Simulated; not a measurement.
```
AlPO4 (I-4): band gap by G0W0 on LDA
1.0
    -2.51036    2.51036    3.68908
     2.51036   -2.51036    3.68908
     2.51036    2.51036   -3.68908
Al P O
1 1 4
Direct
  0.00000 0.00000 0.00000
  0.75000 0.25000 0.50000
  0.96198 0.59811 0.82492
  0.86295 0.03802 0.63613
  0.77319 0.13705 0.17508
  0.40189 0.22681 0.36387
# method: DFT, LDA, plane waves, PAW; PAW set soft_1 (and 1 further level or step)
# program: unnamed code
# settings of one run: cutoff 420 eV, 6×6×6 k-mesh, smearing width 0.02 eV, PAW set soft 1
# cost: 2 runs, 16 min in all on 1 × NVIDIA H100 80GB HBM3 (shared by 6 runs) with 2 threads of AMD EPYC 7R13 (Zen 3), shared host (the runs of this entry)
# notes: The cell and positions are those that the Materials Project relaxed with its own functionals (PBE, PBE+U or r2SCAN), kept fixed. From 137 bands and 69 eV to 752 bands and 230 eV the gap moves by 9.044 − 8.620 = +0.424 eV (rung by rung 8.620, 8.887, 9.044 eV); bands and screening cutoff rise together, so their parts are not told apart. A line in one over the bands through the two highest rungs gives 9.044 + (9.044 − 8.887) × 358 / (752 − 358) = 9.187 eV, and through the pair below 8.887 + (8.887 − 8.620) × 137 / (358 − 137) = 9.053 eV. The two differ by 0.134 eV, not under the 0.030 eV asked, so the law does not hold well over these rungs and the limit is not known.
# LDA gap over mesh and path: 5.634 eV, direct, at k = Γ
# G0W0@LDA gap over all 36 irreducible mesh points: 9.044 eV, direct, at k = Γ
# GW settings: 6×6×6 mesh, 736 empty bands, screening to 230 eV, PAW set soft_1 files
# known limits: finite bands, screening cutoff and k mesh; no spin-orbit coupling in G0W0
```

```
Quasiparticle gap of AlPO4 (I-4)
1.0
    -2.51036    2.51036    3.68908
     2.51036   -2.51036    3.68908
     2.51036    2.51036   -3.68908
Al P O
1 1 4
Direct
  0.00000 0.00000 0.00000
  0.75000 0.25000 0.50000
  0.96198 0.59811 0.82492
  0.86295 0.03802 0.63613
  0.77319 0.13705 0.17508
  0.40189 0.22681 0.36387
# method: G0W0 on HSE06, plane waves, PAW; PAW set soft_1 (and 1 further level or step)
# program: unnamed code
# settings of one run: cutoff 420 eV, 6×6×6 k-mesh, PAW set soft 1, empty bands 342, screening cutoff 138 eV, screening contour deformation, QP bands (v2, c2)
# cost: 2 runs, 4.8 min in all on 1 × NVIDIA H100 80GB HBM3 (shared by 6 runs) with 2 threads of AMD EPYC 7R13 (Zen 3), shared host (the runs of this entry)
# notes: In doubt: masses and optical values from hybrid runs of this build are listed as unsure (in some of the runs), which bears on the screening that GW takes from such a start. The cell and positions are those that the Materials Project relaxed with its own functionals (PBE, PBE+U or r2SCAN), kept fixed.
# HSE06 gap over mesh and listed points: 7.625 eV, direct, at k = Γ
# G0W0@HSE06 gap over all 36 irreducible mesh points: 9.653 eV, direct, at k = Γ
# GW settings: 6×6×6 mesh, 342 empty bands, screening to 138 eV, PAW set soft_1 files
# known limits: finite bands, screening cutoff and k mesh; no spin-orbit coupling in G0W0
```

[Paths, hosts, dates, memory and timing lines, banners, echoed tables and standing remarks are left out of the program output.]

[Logs are printed without paths, hosts, clocks, repeated set-up lines and the standing remarks that a program may print on its own settings, such as how far it seeks lower states.]

[Runs of the session that timed out or met a known fault of the program may be left out.]

[Cells called generated may have been cut or substituted from an entry of the Crystallography Open Database or the Materials Project.]

[Hosts, paths, dates, database ids (printed as entryN), source tags and the programs' standing remarks are cut or masked in the printed files.]
